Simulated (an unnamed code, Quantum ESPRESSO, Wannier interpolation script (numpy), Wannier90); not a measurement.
## Berry curvature and Hall response of VRu

How large a transverse current does the Berry curvature of VRu drive, and how does it follow the filling?

Method: PBE, plane waves, spinors with spin–orbit coupling; Wannier interpolation on the unnamed code's states.

### Step 1. Set-up

It takes space group Pm-3m (No. 221, cubic). The conventional cell has a = 2.990 Å, b = 2.990 Å, c = 2.990 Å, α = 90.00°, β = 90.00°, γ = 90.00°. Nearest to V lie 8 Ru at 2.59 Å. Nearest to Ru lie 8 V at 2.59 Å. Farther neighbours are not listed.

The cell is taken from the Crystallography Open Database. 

### Step 2. The state with spin–orbit coupling

Without spin–orbit coupling the anomalous Hall conductivity of a collinear magnet vanishes, so the run uses two-component states. It also sets the energy scale for the windows of the Wannier step. With the coupling on, the direction of the moments lowers the symmetry and decides which components may be finite. A path through the zone is solved too, as a test for the model.

Starting order: parallel moments, majority spin along (0.00, 0.00, 1.00).

Contents of input.yaml:

```yaml
crystal:
  lattice:
    - [2.99, 0.0, 0.0]
    - [0.0, 2.99, 0.0]
    - [0.0, 0.0, 2.99]
  atoms:
    - { symbol: V, position: [0.5, 0.5, 0.5], spin: 1.5, spin_axis: [0.0, 0.0, 1.0] }
    - { symbol: Ru, position: [0.0, 0.0, 0.0], spin: 1.5, spin_axis: [0.0, 0.0, 1.0] }
kpoints:
  mp_grid: { grid: [7, 7, 7] }
  band_path:
    path:
      - [0.0, 0.0, 0.0]
      - [0.0, 0.5, 0.0]
      - [0.5, 0.5, 0.0]
      - [0.0, 0.0, 0.0]
      - [0.5, 0.5, 0.5]
      - [0.0, 0.5, 0.0]
    npoints: 15
scf:
  occupations: { method: fermi_dirac, width: 0.05 }
  n_extra_bands: 25
  max_iter: 120
hamiltonian:
  xc: pbe
  pseudopotentials: { kind: nc_fr }
magnetization:
  noncollinear: true
  spin_orbit: true
basis:
  ecutwfc: 910.0
output:
  write_bands: true
  eigenvalues: true
checkpoint:
  write: ck
```

Started as:

```
$ dft run input.yaml --threads 2 --pin off --max-ram 6144MiB --backend cpu --events-out ev --progress --plain --runs-dir out
```

Numbers of over 12 decimals in the logs are rounded to 6 here.

Output:

```text
Warning: basis.ecutwfc = 910 eV is below the records' recommended 1142.878222 eV, and the density's cutoff is lower with it unless basis.ecutrho_ratio is high enough to keep the records' density cutoff: compare with a run at a higher cutoff
scf.n_extra_bands = 25 over 29 filled bands (N_el = 29.0): the run solves 54 bands
Engine: dft, aarch64-unknown-linux-gnu
Pseudopotentials: kind: nc_fr
Pseudopotential: V, nc_fr, valence charge 13, recommended cutoff 1142.878222 eV (normal), V.nc_fr.paw (PseudoDojo's, or run here from an input of PseudoDojo's: the run reads no file of this project's for it)
Pseudopotential: Ru, nc_fr, valence charge 16, recommended cutoff 1142.878222 eV (normal), Ru.nc_fr.paw (PseudoDojo's, or run here from an input of PseudoDojo's: the run reads no file of this project's for it)
Functional definition: PBE
  parameter kappa = 0.804
  parameter beta = 0.066725
  exchange = pbe_x(kappa = kappa, mu = beta*pi^2/3)
  correlation = pbe_c(beta = beta)
Crystal: 2 atoms, lattice volume = 26.731 Å³
Basis set: ecut = 910 eV, 1743 PW (Γ)
Bands: 54, of which v1, the nominal top of the filled ones, is band 29 counted from 1 (28 counted from 0)
Symmetry: 8 space group operations + 8 with time reversal
Magnetic group: BNS 123.345 (UNI 1005), of the structure as read, at distance tolerance 3.0e-5 Å
k-points: 40 of 343 (time reversal used)
Projection manifold: j_resolved (fully-relativistic pseudo-atomic orbitals)
Non-local potential: V, projectors of the file, l = 0: 2, l = 1: 4, l = 2: 4
Non-local potential: Ru, projectors of the file, l = 0: 2, l = 1: 4, l = 2: 4
Initial density: superposition of atomic densities (chi_scale 0.1, normalization cell)
Starting moments: Σ|m| = 3 μB on 2 of 2 sites
Initial wavefunctions: pseudopotential atomic-orbital guess
Functional: x = pbe(κ = 0.804, μ = 0.219515), c = pbe(β = 0.066725)
SCF iter   1: F=—  HF=-4760.132225 eV  |F-HF|=—  |Δ(HF+E_count)|=         —  Δρ=1.71e-1  dr2=1.02e1  dr2_m=1.54e0  ethr=3.10e-3  |M|=9.92e-1 ∫|m|=9.94e-1 μB  |m|>n=0.0e0 m-floor=0.0e0 τ_xc=0.0e0 mc-row=0.0e0  β_m=0.30  ⟨swp⟩=9.9  Hψ=14666  notcnv=0  defer=344
preconditioner: auto → none  [metal: Δε(μ)=0.011 eV  Ē_g=13.034 eV  σ=0.050 eV  W_gap=0.06  n_scr=6 (ndim 8)  ℏωp=25.9 eV  f_vac=0.000  D(μ)=2.69/eV (n_scr^D=32)  sad-step TF]
SCF iter   2: F=—  HF=-4759.197960 eV  |F-HF|=—  |Δ(HF+E_count)|=   9.34e-1  Δρ=1.24e-1  dr2=1.57e0  dr2_m=9.47e-1  ethr=3.10e-3  |M|=8.04e-1 ∫|m|=8.16e-1 μB  |m|>n=0.0e0 m-floor=0.0e0 τ_xc=3.9e-4 mc-row=0.0e0  β_m=0.30  ⟨swp⟩=3.4  Hψ=3871  notcnv=0  defer=586
SCF iter   3: F=—  HF=-4759.059567 eV  |F-HF|=—  |Δ(HF+E_count)|=   1.38e-1  Δρ=8.40e-2  dr2=1.54e0  dr2_m=4.33e-1  ethr=3.10e-3  |M|=8.54e-1 ∫|m|=8.62e-1 μB  |m|>n=0.0e0 m-floor=0.0e0 τ_xc=3.7e-4 mc-row=0.0e0  β_m=0.30  ⟨swp⟩=3.7  Hψ=3886  notcnv=0  defer=586
SCF iter   4: F=—  HF=-4758.964483 eV  |F-HF|=—  |Δ(HF+E_count)|=   9.51e-2  Δρ=6.18e-2  dr2=1.62e-2  dr2_m=2.34e-1  ethr=3.10e-3  |M|=8.29e-1 ∫|m|=8.37e-1 μB  |m|>n=0.0e0 m-floor=0.0e0 τ_xc=4.1e-4 mc-row=0.0e0  β_m=0.30  ⟨swp⟩=2.4  Hψ=2911  notcnv=0  defer=564
SCF iter   5: F=—  HF=-4758.997246 eV  |F-HF|=—  |Δ(HF+E_count)|=   3.28e-2  Δρ=4.74e-2  dr2=1.88e-3  dr2_m=1.38e-1  ethr=5.58e-5  |M|=7.83e-1 ∫|m|=7.97e-1 μB  |m|>n=0.0e0 m-floor=0.0e0 τ_xc=5.2e-4 mc-row=0.0e0  β_m=0.30  ⟨swp⟩=3.1  Hψ=4025  notcnv=0  defer=559
SCF iter   6: F=—  HF=-4759.017481 eV  |F-HF|=—  |Δ(HF+E_count)|=   2.02e-2  Δρ=3.67e-2  dr2=4.26e-5  dr2_m=8.27e-2  ethr=6.47e-6  |M|=7.43e-1 ∫|m|=7.71e-1 μB  |m|>n=0.0e0 m-floor=0.0e0 τ_xc=6.4e-4 mc-row=0.0e0  β_m=0.30  ⟨swp⟩=2.9  Hψ=2555  notcnv=0  defer=559
SCF iter   7: F=—  HF=-4759.030057 eV  |F-HF|=—  |Δ(HF+E_count)|=   1.26e-2  Δρ=2.88e-2  dr2=3.85e-5  dr2_m=5.07e-2  ethr=1.47e-7  |M|=7.07e-1 ∫|m|=7.56e-1 μB  |m|>n=0.0e0 m-floor=0.0e0 τ_xc=7.6e-4 mc-row=0.0e0  β_m=0.30  ⟨swp⟩=4.0  Hψ=4190  notcnv=0  defer=559
SCF iter   8: F=—  HF=-4759.037948 eV  |F-HF|=—  |Δ(HF+E_count)|=   7.89e-3  Δρ=2.26e-2  dr2=3.79e-5  dr2_m=3.12e-2  ethr=1.33e-7  |M|=6.79e-1 ∫|m|=7.49e-1 μB  |m|>n=0.0e0 m-floor=0.0e0 τ_xc=8.8e-4 mc-row=0.0e0  β_m=0.30  ⟨swp⟩=3.4  Hψ=3486  notcnv=0  defer=559
Mixer restart at iter 8: flushing history
spin-set hold released at iteration 8 (site moments contracting): the magnetisation degrees of freedom join the quasi-Newton model from the next iteration; the mixer history was flushed
SCF iter   9: F=—  HF=-4759.042943 eV  |F-HF|=—  |Δ(HF+E_count)|=   4.99e-3  Δρ=1.79e-2  dr2=1.77e-4  dr2_m=1.97e-2  ethr=1.31e-7  |M|=6.54e-1 ∫|m|=7.43e-1 μB  |m|>n=0.0e0 m-floor=0.0e0 τ_xc=9.9e-4 mc-row=0.0e0  β_m=0.59  ⟨swp⟩=3.1  Hψ=3526  notcnv=0  defer=559
[...]
SCF iter  12: F=—  HF=-4759.052316 eV  |F-HF|=—  |Δ(HF+E_count)|=   6.96e-4  Δρ=1.36e-3  dr2=1.65e-5  dr2_m=1.13e-4  ethr=1.31e-7  |M|=5.43e-1 ∫|m|=7.27e-1 μB  |m|>n=0.0e0 m-floor=0.0e0 τ_xc=1.4e-3 mc-row=0.0e0  β_m=0.81  ⟨swp⟩=3.4  Hψ=3449  notcnv=0  defer=546
SCF iter  13: F=—  HF=-4759.052436 eV  |F-HF|=—  |Δ(HF+E_count)|=   1.20e-4  Δρ=6.66e-4  dr2=4.12e-6  dr2_m=2.72e-5  ethr=5.70e-8  |M|=5.29e-1 ∫|m|=7.14e-1 μB  |m|>n=0.0e0 m-floor=0.0e0 τ_xc=1.3e-3 mc-row=0.0e0  β_m=0.91  ⟨swp⟩=3.4  Hψ=3419  notcnv=0  defer=546
SCF iter  14: F=—  HF=-4759.052474 eV  |F-HF|=—  |Δ(HF+E_count)|=   3.82e-5  Δρ=3.68e-4  dr2=2.10e-7  dr2_m=8.28e-6  ethr=1.42e-8  |M|=5.19e-1 ∫|m|=6.97e-1 μB  |m|>n=0.0e0 m-floor=0.0e0 τ_xc=1.2e-3 mc-row=0.0e0  β_m=0.95  ⟨swp⟩=3.6  Hψ=3402  notcnv=0  defer=546
SCF iter  15: F=—  HF=-4759.052492 eV  |F-HF|=—  |Δ(HF+E_count)|=   1.79e-5  Δρ=1.22e-4  dr2=1.15e-6  dr2_m=9.22e-7  ethr=3.45e-10  |M|=5.10e-1 ∫|m|=6.80e-1 μB  |m|>n=0.0e0 m-floor=0.0e0 τ_xc=1.1e-3 mc-row=0.0e0  β_m=0.96  ⟨swp⟩=16.5  Hψ=16031  notcnv=0
SCF iter  16: F=—  HF=-4759.052493 eV  |F-HF|=—  |Δ(HF+E_count)|=   1.37e-6  Δρ=6.95e-5  dr2=9.49e-7  dr2_m=1.27e-7  ethr=7.25e-10  |M|=5.07e-1 ∫|m|=6.75e-1 μB  |m|>n=0.0e0 m-floor=0.0e0 τ_xc=1.1e-3 mc-row=0.0e0  β_m=0.84  ⟨swp⟩=3.9  Hψ=4236  notcnv=0
SCF iter  17: F=—  HF=-4759.052493 eV  |F-HF|=—  |Δ(HF+E_count)|=   1.02e-7  Δρ=2.36e-5  dr2=6.87e-8  dr2_m=3.51e-8  ethr=3.45e-10  |M|=5.06e-1 ∫|m|=6.74e-1 μB  |m|>n=0.0e0 m-floor=0.0e0 τ_xc=1.1e-3 mc-row=0.0e0  β_m=0.83  ⟨swp⟩=4.6  Hψ=8795  notcnv=0
SCF iter  18: F=—  HF=-4759.052493 eV  |F-HF|=—  |Δ(HF+E_count)|=   2.90e-8  Δρ=1.50e-5  dr2=6.28e-8  dr2_m=5.26e-9  ethr=2.37e-10  |M|=5.05e-1 ∫|m|=6.74e-1 μB  |m|>n=0.0e0 m-floor=0.0e0 τ_xc=1.2e-3 mc-row=0.0e0  β_m=0.74  ⟨swp⟩=3.0  Hψ=4647  notcnv=0
SCF iter  19: F=—  HF=-4759.052493 eV  |F-HF|=—  |Δ(HF+E_count)|=   2.33e-8  Δρ=2.85e-5  dr2=3.27e-7  dr2_m=2.06e-9  ethr=2.17e-10  |M|=5.05e-1 ∫|m|=6.74e-1 μB  |m|>n=0.0e0 m-floor=0.0e0 τ_xc=1.2e-3 mc-row=0.0e0  β_m=0.49  ⟨swp⟩=3.0  Hψ=3811  notcnv=0  recentre
SCF iter  20: F=—  HF=-4759.052493 eV  |F-HF|=—  |Δ(HF+E_count)|=   2.60e-8  Δρ=3.45e-6  dr2=7.73e-10  dr2_m=7.50e-10  ethr=2.17e-10  |M|=5.05e-1 ∫|m|=6.74e-1 μB  |m|>n=0.0e0 m-floor=0.0e0 τ_xc=1.2e-3 mc-row=0.0e0  β_m=0.65  ⟨swp⟩=2.0  Hψ=5028  notcnv=0
SCF iter  21: F=-4759.052493 eV  HF=-4759.052493 eV  |F-HF|=1.55e-11  |Δ(HF+E_count)|=  7.79e-10  Δρ=7.95e-7  dr2=4.33e-12  dr2_m=4.02e-11  ethr=2.67e-12  |M|=5.05e-1 ∫|m|=6.74e-1 μB  |m|>n=0.0e0 m-floor=0.0e0 τ_xc=1.2e-3 mc-row=0.0e0  ⟨swp⟩=3.5  Hψ=4750  notcnv=0
SCF 1 converged in 21 iterations: F = -4759.052493 eV  dr2 = 4.33e-12
NSCF: frozen V_eff on 76 k-points
SCF converged after 21 iterations
Magnetization: |M| = 0.5052 μB,  M = (+0.0000, +0.0000, +0.5052) μB
Absolute magnetization: 0.6737 μB (∫|m|)
  site 0: m = (-0.0000, +0.0000, +0.5266) μB, |m| = 0.5266 μB  (R = 1.07 Å)
  site 1: m = (-0.0000, -0.0000, -0.0774) μB, |m| = 0.0774 μB  (R = 1.07 Å)
Free energy (F): -4759.052493 eV
Harris-Foulkes:  -4759.052493 eV  (|F-HF|=1.55e-11)
Internal energy: -4759.031813 eV  (E = F + TS)
E sigma→0 (E₀):  -4759.042153 eV
Entropy (-TS):   -0.020681 eV (-10.340 meV/atom)
Fermi energy:    21.150908 eV
--- Per-component energies (eV) ---
  E_band       = -196.778240
  E_kinetic    = 1712.728593
  E_local      = -2994.247370  (includes V_loc(G=0)·N_el)
  E_nonlocal   = 230.869871
  E_hartree    = 775.061659
  E_xc         = -776.482687
  E_vxc        = -696.252591  (∫ρ·V_xc dr)
  E_ewald      = -3706.961879
  E_smearing   = -0.020681  (= −TS)
  E_closure    = 0.000000  (closes the sum)
  Σ components = -4759.052493   (vs F -4759.052493, Δ=0.00e0)
--- Band table (eV; the first three rows and the last of 40) ---
  k-point 0: bands = [... 25 lower, 19.0721, 19.1700, 19.2079, 21.7191, 21.7194, 21.9763, 21.9767, 23.1853, ... 21 higher]
  k-point 1: bands = [... 25 lower, 19.0583, 19.2139, 19.2982, 21.3556, 21.6122, 21.8604, 22.1153, 22.5426, ... 21 higher]
  k-point 2: bands = [... 25 lower, 18.9907, 19.6085, 19.6901, 20.4153, 20.6781, 21.3891, 21.4789, 21.8899, ... 21 higher]
  k-point 39: bands = [... 25 lower, 19.0440, 19.0974, 19.1499, 21.5307, 21.5399, 21.5814, 21.5923, 22.5333, ... 21 higher]
```

Run time: 61 s. Hardware: 2 threads of Arm Neoverse V2, shared host; peak memory 0.53 GiB.

Numbers from this step:

```
Fermi energy  : 21.15 eV
magnetization : 0.5052 μB
```

Spin moment about the atom, smooth weight 0.5 Å wide by atom:

```csv
atom,x (μB),y (μB),z (μB),size
V1,0.000,0.000,0.493,0.493
Ru2,0.000,0.000,-0.047,0.047
```

The largest moment ends at 0.49 μB, far under the largest typed one.

The cutoff lies under the one recommended for these potentials, to save time; total energies need not be converged at it.

### Step 3. Overlaps and projections

The dense sums are done on a tight-binding model made from this coarse mesh. The frozen window covers the Fermi energy, where the model has to be best; the outer window reaches high to give the trial orbitals states to project on.

Trial orbitals: V 4s, V 4p, V 3d, Ru 5s, Ru 5p and Ru 4d (36 spinor functions). The windows are counted from the Fermi energy of the run before: outer to 44.2 eV above it, frozen to 3.0 eV.

input.yaml, the sections that differ from step 2:

```yaml
kpoints:
  mp_grid: { grid: [7, 7, 7] }
checkpoint:
  read: ck
  post_process_only: true
output:
  wannier:
    kmesh: [5, 5, 5]
    projections:
      - { species: V, l: s, shell: 4 }
      - { species: V, l: p, shell: 4 }
      - { species: V, l: d, shell: 3 }
      - { species: Ru, l: s, shell: 5 }
      - { species: Ru, l: p, shell: 5 }
      - { species: Ru, l: d, shell: 4 }
    seedname: w
    disentanglement: { window: [12.94, 65.33], frozen_window: [12.94, 24.15] }
# crystal, scf, hamiltonian, magnetization, basis: as in step 2
```

Output:

```text
[...]
V: the file doesn't list 4p, so it is added from the neutral free atom
Ru: the file doesn't list 5p, so it is added from the neutral free atom
[...]
Crystal: 2 atoms, lattice volume = 26.731 Å³
Basis set: ecut = 910 eV, 1743 PW (Γ)
Bands: 54, of which v1, the nominal top of the filled ones, is band 29 counted from 1 (28 counted from 0)
Symmetry: 8 space group operations + 8 with time reversal
[...]
k-points: 40 of 343 (time reversal used)
Projection manifold: j_resolved (fully-relativistic pseudo-atomic orbitals)
[...]
Stability of the state it starts from, as read at its close in the noncollinear treatment: not read negative (Ritz values of 1 − χ₀K, real part plus size of imaginary part, from 0.15 to 0.15, by its mixing steps under the symmetry group of the SCF that read it)
Starting moments: Σ|m| = 3 μB on 2 of 2 sites; this step starts from the density that it was given
[...]
NSCF: frozen V_eff on 40 k-points
SCF 1: post-processed at a frozen density
[...]
WARN: eigensolver did not converge (k=6): 3 band(s) unlocked after 20 sweeps at ethr=2.30e-12 eV (storage-precision floor; scheduled 1.00e-12 eV) (lowest unlocked band 51, counted from 0; max residual 9.46e-6 eV among the unlocked bands, 9.46e-6 eV over every band; other slots of this pass that fall short are told together in one closing line; warning suppressed until the next SCF loop or pass starts)
WARN: eigensolver did not converge in 7 slots of this pass, the one above among them; of largest residual over every band (k=20): 2 band(s) unlocked (lowest unlocked band 52, counted from 0; max residual 3.88e-2 eV among the unlocked bands, 3.88e-2 eV over every band); of lowest unlocked band (k=6): band 51
the Wannier pass solved 21 of the 125 points of its mesh, and has the states at the others by symmetry: states obtained by the crystal's operations at points that were solved too leave a residual of 1.01e-12 eV (read by the count's bands and the next), within 8.33e-6 eV
[...]
post-processed at a frozen density (a non-self-consistent diagonalisation pass)
Frozen density: held to its close (this run's Kohn–Sham map moves it by 1.007 times the closing residual that it is held to, a close tighter than 2.5e-8 e/Å³ being held as that figure; up to 4 times is held)
Magnetization: |M| = 0.5052 μB,  M = (+0.0000, +0.0000, +0.5052) μB
Absolute magnetization: 0.6737 μB (∫|m|)
  site 0: m = (+0.0000, +0.0000, +0.5266) μB, |m| = 0.5266 μB  (R = 1.07 Å)
  site 1: m = (-0.0000, +0.0000, -0.0774) μB, |m| = 0.0774 μB  (R = 1.07 Å)
Free energy (F): -4759.052493 eV
[...]
Internal energy: -4759.031813 eV  (E = F + TS)
E sigma→0 (E₀):  -4759.042153 eV
Entropy (-TS):   -0.020681 eV (-10.340 meV/atom)
Fermi energy:    21.150908 eV
[...]
--- Band table (eV; the first three rows and the last of 40) ---
  k-point 0: bands = [... 25 lower, 19.0721, 19.1700, 19.2079, 21.7191, 21.7194, 21.9763, 21.9767, 23.1853, ... 21 higher]
  k-point 1: bands = [... 25 lower, 19.0583, 19.2139, 19.2982, 21.3556, 21.6122, 21.8604, 22.1153, 22.5426, ... 21 higher]
  k-point 2: bands = [... 25 lower, 18.9907, 19.6085, 19.6901, 20.4153, 20.6781, 21.3891, 21.4789, 21.8899, ... 21 higher]
  k-point 39: bands = [... 25 lower, 19.0440, 19.0974, 19.1499, 21.5307, 21.5399, 21.5814, 21.5923, 22.5333, ... 21 higher]
```

Elapsed: 86 s, on 2 threads; peak memory 1.3 GiB; 2.8 min of CPU time.

The run warns that some states missed the solver's threshold; the test on the path below shows whether that reached the model.

The run wrote the overlaps, projections and energies for the next step.

[end of part 1 of 3]

[Logs and program files are shortened in this print: banners, set-up blocks, solver, clock and traceback lines can be left out without a mark of their own.]

[Logs are printed without paths, hosts, clocks, repeated set-up lines and the standing remarks that a program may print on its own settings, such as how far it seeks lower states.]

[Hosts, paths, dates, database ids (printed as entryN), source tags and the programs' standing remarks are cut or masked in the printed files.]

[Where a cell is said to come from a database of computed structures, the database is the Materials Project.]

[Lattice constants of own cells that a recipe calls measured were typed without a cited source.]

[This study's Quantum ESPRESSO runs used version 7.5.]
